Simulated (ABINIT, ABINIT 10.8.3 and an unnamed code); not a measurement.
# Do two plane-wave codes agree on AlBO3 (R-3c)?

Aim: repeat a many-body step on AlBO3 (R-3c) in a second program.

Method: PBEsol and many-body steps on it, plane waves, in ABINIT 10.8.3 and the unnamed code.

### 1. Set-up

It takes space group R-3c (No. 167, trigonal). Conventional cell: a = 4.464 Å, b = 4.464 Å, c = 13.745 Å, α = 90.00°, β = 90.00°, γ = 120.00°. Nearest to Al lie 6 O at 1.92 Å. B has 3 O at 1.38 Å nearest. O has 1 B at 1.38 Å and 2 Al at 1.92 Å nearest. Farther neighbours and most contacts between anions are not listed.

The cell and positions come from the Crystallography Open Database and are kept as given unless a step says otherwise.

### 2. Empty states on the mesh, 4×4×4 mesh, 267 bands

This step: ABINIT 10.8.3; DFT, PBEsol, plane waves, norm-conserving pseudopotentials.

The sums over transitions need many empty states on a uniform mesh; this step solves for them.

Contents of run.abi:

```
acell 3*1.0 Angstrom
rprim 
  2.231899999996 1.288588065802 4.581666666700
  -2.231899999996 1.288588065802 4.581666666700
  0.000000000000 -2.577176131604 4.581666666700
ntypat 3
znucl 13 5 8
natom 10
typat 1 1 2 2 3 3 3 3 3 3
xred 
  0.000000000000 -0.000000000000 -0.000000000000
  0.500000000000 0.500000000000 0.500000000000
  0.250000000000 0.250000000000 0.250000000000
  0.750000000000 0.750000000000 0.750000000000
  0.940980000000 0.559020000000 0.250000000000
  0.250000000000 0.940980000000 0.559020000000
  0.559020000000 0.250000000000 0.940980000000
  0.059020000000 0.440980000000 0.750000000000
  0.750000000000 0.059020000000 0.440980000000
  0.440980000000 0.750000000000 0.059020000000
pp_dirpath "pseudos"
pseudos "Al.upf, B.upf, O.upf"
ecut 36
ngkpt 4 4 4
nshiftk 1
shiftk 0 0 0
kptopt 1
chksymbreak 0
irdden 1
istwfk *1
nband 267
prtvol 0
optdriver 6
gwr_task "HDIAGO"
paral_kgb 0
occopt 1
indata_prefix "in"
outdata_prefix "out"
tmpdata_prefix "tmp"
```

Started as:

```sh
> OMP_NUM_THREADS=1 mpirun -n 8 abinit run.abi > log
```

The program printed:

```text
.Version 10.8.3 of ABINIT. v10.8.2 released Aug 2026.

 Symmetries : space group R-3 c (#167); Bravais hR (rhombohedral)
[... echo of the input left out ...]
== DATASET  1 ==================================================================
-   mpi_nproc: 8, omp_nthreads: 1 (-1 if OMP is not activated)

--- !DatasetInfo
iteration_state: {dtset: 1, }
dimensions: {natom: 10, nkpt: 13, mband: 267, nsppol: 1, nspinor: 1, nspden: 1, mpw: 5535, }
cutoff_energies: {ecut:  36.0, pawecutdg:  -1.0, }
[...]
Indirect band gap semiconductor
 Fundamental gap:     5.828 (eV)
   VBM:     4.926 (eV) at k: [ 0.0000E+00,  0.0000E+00,  0.0000E+00]
   CBM:    10.754 (eV) at k: [ 2.5000E-01,  2.5000E-01,  2.5000E-01]
 Direct gap:         6.027 (eV) at k: [ 2.5000E-01,  2.5000E-01,  2.5000E-01]

== END DATASET(S) ==============================================================
================================================================================

 -outvars: echo values of variables after computation  --------
           etotal      0.0000000000E+00
            nband         267
             nkpt          13
          spgroup         167
 [... the other variables as echoed above ...]

 Calculation completed.
```

The job ended after 4.2 min (8 MPI ranks of Arm Neoverse V1, shared host; peak memory 13 GiB).

Numbers from this step:

- gap: 5.828 eV
- k of the valence top: 0, 0, 0
- k of the conduction bottom: 0.25, 0.25, 0.25
- least direct gap: 6.027 eV
- k points computed: 13
- lowest point of the top converged band, above the valence top: 108.7440 eV

On this mesh the gap is 5.828 eV.

The density comes from a self-consistent run that is not shown.

### 3. Screening, 4×4×4 mesh, 120 bands, screening to 141.5 eV

The RPA dielectric matrix is built and inverted for each q.

This step: RPA screening on PBEsol, plane waves, norm-conserving pseudopotentials.

run.abi: that of step 2 with these lines changed.

```diff
@@ -28,10 +28,11 @@
 chksymbreak 0
-irdden 1
 istwfk *1
-nband 267
-prtvol 0
-optdriver 6
-gwr_task "HDIAGO"
-paral_kgb 0
 occopt 1
+irdwfk 1
+optdriver 3
+nband 120
+ecuteps 5.2
+inclvkb 2
+awtr 1
+symchi 1
 indata_prefix "in"
```

The program printed:

```text
.Version 10.8.3 of ABINIT. v10.8.2 released Aug 2026.

 Symmetries : space group R-3 c (#167); Bravais hR (rhombohedral)
[... echo of the input left out ...]
== DATASET  1 ==================================================================
-   mpi_nproc: 8, omp_nthreads: 1 (-1 if OMP is not activated)

--- !DatasetInfo
iteration_state: {dtset: 1, }
dimensions: {natom: 10, nkpt: 13, mband: 120, nsppol: 1, nspinor: 1, nspden: 1, mpw: 5535, }
cutoff_energies: {ecut:  36.0, pawecutdg:  -1.0, }
electrons: {nelect:   4.80000000E+01, charge:   0.00000000E+00, occopt:   1.00000000E+00, tsmear:   1.00000000E-02, }

 SCREENING: Calculation of the susceptibility and dielectric matrices

 Based on a program developped by R.W. Godby, V. Olevano, G. Onida, and L. Reining.
 Incorporated in ABINIT by V. Olevano, G.-M. Rignanese, and M. Torrent.
.Using double precision arithmetic ; gwpc =  8

[... cell and pseudopotentials left out ...]
--------------------------------------------------------------------------------

 ==== K-mesh for the wavefunctions ====
 Number of points in the irreducible wedge :    13
[... list of points left out ...]
 Together with 12 symmetry operations and time-reversal symmetry
 yields    64 points in the full Brillouin Zone.

 ==== Q-mesh for the screening function ====
 Number of points in the irreducible wedge :    13
[... list of points left out ...]
 Together with 12 symmetry operations and time-reversal symmetry
 yields    64 points in the full Brillouin Zone.

 setmesh: FFT mesh size selected  =    40x   40x   40
          total number of points  =        64000

 vcoul_init : cutoff-mode = AUXILIARY_FUNCTION
 q-points for optical limit:   1
     1)      0.000010    0.000020    0.000030

- screening: taking advantage of time-reversal symmetry
- Maximum band index for partially occupied states nbvw = 24
- Remaining bands to be divided among processors   nbcw = 96
- Number of bands treated by each node ~12

 Number of electrons calculated from density =   48.0000; Expected =   48.0000
 average of density, n =  0.089967
 r_s =    1.3844
 omega_plasma =   28.9332 [eV]

 calculating chi0 at frequencies [eV] :
  1    0.000000E+00    0.000000E+00
  2    0.000000E+00    2.893318E+01

--------------------------------------------------------------------------------
  q-point number  1        q = ( 0.000000, 0.000000, 0.000000) [r.l.u.]
--------------------------------------------------------------------------------
[... chi0 elements left out ...]
 For q-point:  0.000010 0.000020 0.000030
  dielectric constant =   3.0427
  dielectric constant without local fields =   3.2953

  Average fulfillment of the sum rule on Im[epsilon] for q-point    1 :     56.08  [%]
[... wings left out ...]
  q-point number  2        q = ( 0.250000, 0.000000, 0.000000) [r.l.u.]
--------------------------------------------------------------------------------
[... chi0 elements left out ...]
  Average fulfillment of the sum rule on Im[epsilon] for q-point    2 :     67.59  [%]

 [... 11 further q-points ...]
```

Elapsed: 3.4 min, on 8 MPI ranks; peak memory 5.1 GiB; 27 min of CPU time.

This step gave:

- ε∞ with local fields, on this mesh, along the program's q direction: 3.043
- the same without local fields: 3.295
- plasma frequency: 28.93 eV
- plane waves in the screening matrix: 291

Local fields lower ε∞ by 8 %.

### 4. ABINIT, norm-conserving, Godby-Needs plasmon pole

The self-energy is evaluated for the states that the input lists, and the levels follow from it, in one-shot runs by the linearised quasiparticle equation.

This step: G0W0 on PBEsol, plane waves, norm-conserving pseudopotentials.

run.abi: that of step 3 with these lines changed.

```diff
@@ -31,8 +31,17 @@
 irdwfk 1
-optdriver 3
+optdriver 4
 nband 120
+gwcalctyp 0
+ecutsigx 36
+symsigma 1
+nkptgw 2
+kptgw 
+  0.0000000000 0.0000000000 0.0000000000
+  0.2500000000 0.2500000000 0.2500000000
+bdgw 
+  23 26
+  23 26
 ecuteps 5.2
-inclvkb 2
-awtr 1
-symchi 1
+irdscr 1
+ppmodel 1
 indata_prefix "in"
```

The program printed:

```text
.Version 10.8.3 of ABINIT. v10.8.2 released Aug 2026.

 Symmetries : space group R-3 c (#167); Bravais hR (rhombohedral)
[... echo of the input left out ...]
== DATASET  1 ==================================================================
-   mpi_nproc: 8, omp_nthreads: 1 (-1 if OMP is not activated)

--- !DatasetInfo
iteration_state: {dtset: 1, }
dimensions: {natom: 10, nkpt: 13, mband: 120, nsppol: 1, nspinor: 1, nspden: 1, mpw: 5535, }
cutoff_energies: {ecut:  36.0, pawecutdg:  -1.0, }
electrons: {nelect:   4.80000000E+01, charge:   0.00000000E+00, occopt:   1.00000000E+00, tsmear:   1.00000000E-02, }

 SIGMA: Calculation of the GW corrections

 Based on a program developped by R.W. Godby, V. Olevano, G. Onida, and L. Reining.
 Incorporated in ABINIT by V. Olevano, G.-M. Rignanese, and M. Torrent.
.Using double precision arithmetic ; gwpc =  8

[... cell and pseudopotentials left out ...]
--------------------------------------------------------------------------------

 ==== K-mesh for the wavefunctions ====
 Number of points in the irreducible wedge :    13
[... list of points left out ...]
 Together with 12 symmetry operations and time-reversal symmetry
 yields    64 points in the full Brillouin Zone.

 ==== Q-mesh for screening function ====
 Number of points in the irreducible wedge :    13
[... list of points left out ...]
 Together with 12 symmetry operations and time-reversal symmetry
 yields    64 points in the full Brillouin Zone.

 vcoul_init : cutoff-mode = AUXILIARY_FUNCTION
 q-points for optical limit:   1
     1)      0.000010    0.000020    0.000030
 setmesh: FFT mesh size selected  =    54x   54x   54
          total number of points  =       157464

 Number of electrons calculated from density =   48.0000; Expected =   48.0000
 average of density, n =  0.089967
 r_s =    1.3844
 omega_plasma =   28.9332 [eV]

 === KS Band Gaps ===
  >>>> For spin  1
   Minimum direct gap =   6.0269 [eV], located at k-point      :   0.2500  0.2500  0.2500
   Fundamental gap    =   5.8278 [eV], Top of valence bands at :   0.0000  0.0000  0.0000
                                       Bottom of conduction at :   0.2500  0.2500  0.2500
 SIGMA fundamental parameters:
 PLASMON POLE MODEL  1
 number of plane-waves for SigmaX                 5519
 number of plane-waves for SigmaC and W            291
 number of plane-waves for wavefunctions          5519
 number of bands                                   120
 number of independent spin polarizations            1
 number of spinorial components                      1
 number of k-points in IBZ                          13
 number of q-points in IBZ                          13
 number of symmetry operations                      12
 number of k-points in BZ                           64
 number of q-points in BZ                           64
 number of frequencies for dSigma/dE                 9
 frequency step for dSigma/dE [eV]                0.25
 number of omega for Sigma on real axis              0
 max omega for Sigma on real axis  [eV]           0.00
 zcut for avoiding poles [eV]                     0.10

 EPSILON^-1 parameters (SCR file):
 dimension of the eps^-1 matrix on file            291
 dimension of the eps^-1 matrix used               291
 number of plane-waves for wavefunctions          5519
 number of bands                                   120
 number of q-points in IBZ                          13
 number of frequencies                               2
 number of real frequencies                          1
 number of imag frequencies                          1

 matrix elements of self-energy operator (all in [eV])

 Perturbative Calculation

--- !SelfEnergy_ee
iteration_state: {dtset: 1, }
kpoint     : [   0.000,    0.000,    0.000, ]
spin       : 1
KS_gap     :    6.058
QP_gap     :    8.802
Delta_QP_KS:    2.743
data: !SigmaeeData |
     Band     E0 <VxcDFT>   SigX SigC(E0)      Z dSigC/dE  Sig(E)    E-E0       E
       23   4.926 -20.480 -26.336   4.653   0.816  -0.226 -21.461  -0.981   3.945
       24   4.926 -20.480 -26.336   4.653   0.816  -0.226 -21.461  -0.981   3.945
       25  10.984 -12.929  -7.175  -3.677   0.849  -0.178 -11.166   1.762  12.747
       26  11.375 -14.127  -8.905  -3.552   0.853  -0.173 -12.703   1.424  12.799

--- !SelfEnergy_ee
iteration_state: {dtset: 1, }
kpoint     : [   0.250,    0.250,    0.250, ]
spin       : 1
KS_gap     :    6.027
QP_gap     :    8.652
Delta_QP_KS:    2.625
data: !SigmaeeData |
     Band     E0 <VxcDFT>   SigX SigC(E0)      Z dSigC/dE  Sig(E)    E-E0       E
       23   4.727 -20.335 -26.211   4.637   0.816  -0.225 -21.347  -1.011   3.715
       24   4.727 -20.335 -26.211   4.637   0.816  -0.225 -21.347  -1.011   3.715
       25  10.754 -11.869  -6.133  -3.848   0.855  -0.170 -10.256   1.613  12.367
       26  12.448 -15.211  -9.690  -3.519   0.845  -0.183 -13.520   1.691  14.139

== END DATASET(S) ==============================================================
================================================================================

 -outvars: echo values of variables after computation  --------
           etotal      0.0000000000E+00
            nband         120
             nkpt          13
          spgroup         167
 [... the other variables as echoed above ...]

 Calculation completed.
```

It took 14 s on 8 MPI ranks; peak memory 3 GiB.

This step gave:

```yaml
g0w0_gap_on_the_points_computed: 8.422 eV
starting_gap_on_the_mesh: 5.828 eV
k_of_the_valence_top: 0, 0, 0
k_of_the_conduction_bottom: 0.25, 0.25, 0.25
z_at_the_valence_top: 0.816
z_at_the_conduction_bottom: 0.855
least_direct_g0w0_gap_on_the_computed_points: 8.652 eV
```

The gap on the mesh goes from 5.83 eV to 8.42 eV, a correction of +2.59 eV.

### 5. Screening, 4×4×4 mesh, 120 bands, screening to 141.5 eV

This step: RPA screening on PBEsol, plane waves, norm-conserving pseudopotentials.

run.abi: that of step 4 with these lines changed.

```diff
@@ -31,17 +31,14 @@
 irdwfk 1
-optdriver 4
+optdriver 3
 nband 120
-gwcalctyp 0
-ecutsigx 36
-symsigma 1
-nkptgw 2
-kptgw 
-  0.0000000000 0.0000000000 0.0000000000
-  0.2500000000 0.2500000000 0.2500000000
-bdgw 
-  23 26
-  23 26
 ecuteps 5.2
-irdscr 1
-ppmodel 1
+inclvkb 2
+awtr 1
+symchi 1
+gwcalctyp 2
+nfreqre 16
+freqremax 40 eV
+nfreqim 8
+spmeth 1
+nomegasf 120
 indata_prefix "in"
```

The program printed:

```text
.Version 10.8.3 of ABINIT. v10.8.2 released Aug 2026.

 Symmetries : space group R-3 c (#167); Bravais hR (rhombohedral)
[... echo of the input left out ...]
== DATASET  1 ==================================================================
-   mpi_nproc: 8, omp_nthreads: 1 (-1 if OMP is not activated)

--- !DatasetInfo
iteration_state: {dtset: 1, }
dimensions: {natom: 10, nkpt: 13, mband: 120, nsppol: 1, nspinor: 1, nspden: 1, mpw: 5535, }
cutoff_energies: {ecut:  36.0, pawecutdg:  -1.0, }
electrons: {nelect:   4.80000000E+01, charge:   0.00000000E+00, occopt:   1.00000000E+00, tsmear:   1.00000000E-02, }

 SCREENING: Calculation of the susceptibility and dielectric matrices

 Based on a program developped by R.W. Godby, V. Olevano, G. Onida, and L. Reining.
 Incorporated in ABINIT by V. Olevano, G.-M. Rignanese, and M. Torrent.
.Using double precision arithmetic ; gwpc =  8

[... cell and pseudopotentials left out ...]
--------------------------------------------------------------------------------

 ==== K-mesh for the wavefunctions ====
 Number of points in the irreducible wedge :    13
[... list of points left out ...]
 Together with 12 symmetry operations and time-reversal symmetry
 yields    64 points in the full Brillouin Zone.

 ==== Q-mesh for the screening function ====
 Number of points in the irreducible wedge :    13
[... list of points left out ...]
 Together with 12 symmetry operations and time-reversal symmetry
 yields    64 points in the full Brillouin Zone.

 setmesh: FFT mesh size selected  =    40x   40x   40
          total number of points  =        64000

 vcoul_init : cutoff-mode = AUXILIARY_FUNCTION
 q-points for optical limit:   1
     1)      0.000010    0.000020    0.000030

- screening: taking advantage of time-reversal symmetry
- Maximum band index for partially occupied states nbvw = 24
- Remaining bands to be divided among processors   nbcw = 96
- Number of bands treated by each node ~12

 Number of electrons calculated from density =   48.0000; Expected =   48.0000
 average of density, n =  0.089967
 r_s =    1.3844
 omega_plasma =   28.9332 [eV]

 calculating chi0 at frequencies [eV] :
  1    0.000000E+00    0.000000E+00
  2    2.666667E+00    0.000000E+00
  3    5.333333E+00    0.000000E+00
[...]
23    0.000000E+00    7.368777E+01
 24    0.000000E+00    1.037532E+02

--------------------------------------------------------------------------------
  q-point number  1        q = ( 0.000000, 0.000000, 0.000000) [r.l.u.]
--------------------------------------------------------------------------------
[... chi0 elements left out ...]
  [... further frequencies ...]

 No. of calculated frequencies >  15, stop printing
 For q-point:  0.000010 0.000020 0.000030
  dielectric constant =   3.0446
  dielectric constant without local fields =   3.2975

  Average fulfillment of the sum rule on Im[epsilon] for q-point    1 :     56.08  [%]
[... wings left out ...]
  q-point number  2        q = ( 0.250000, 0.000000, 0.000000) [r.l.u.]
--------------------------------------------------------------------------------
[... chi0 elements left out ...]
  [... further frequencies ...]

 No. of calculated frequencies >  15, stop printing
  Average fulfillment of the sum rule on Im[epsilon] for q-point    2 :     67.59  [%]

 [... 11 further q-points ...]
```

Run time: 4.8 min. Hardware: 8 MPI ranks; peak memory 5.8 GiB.

This step gave:

* ε∞ with local fields, on this mesh, along the program's q direction: 3.045
* the same without local fields: 3.297
* plasma frequency: 28.93 eV
* plane waves in the screening matrix: 291

[end of part 1 of 3]

[Paths, hosts, dates, memory and timing lines, banners, echoed tables and standing remarks are left out of the program output.]

[Logs are printed without paths, hosts, clocks, repeated set-up lines and the standing remarks that a program may print on its own settings, such as how far it seeks lower states.]

[Runs of the session that timed out or met a known fault of the program may be left out.]

[Hosts, paths, dates, database ids (printed as entryN), source tags and the programs' standing remarks are cut or masked in the printed files.]

[G0W0 gaps are taken among the corrected bands and points alone; a level outside them can change the order at an edge.]

[Where the unnamed code stands beside ABINIT at settings called matched, ABINIT's density can come from a denser mesh and the files from another edition; pairs whose starting gaps differed by over 0.03 eV were left out, so agreement reads better than it is.]
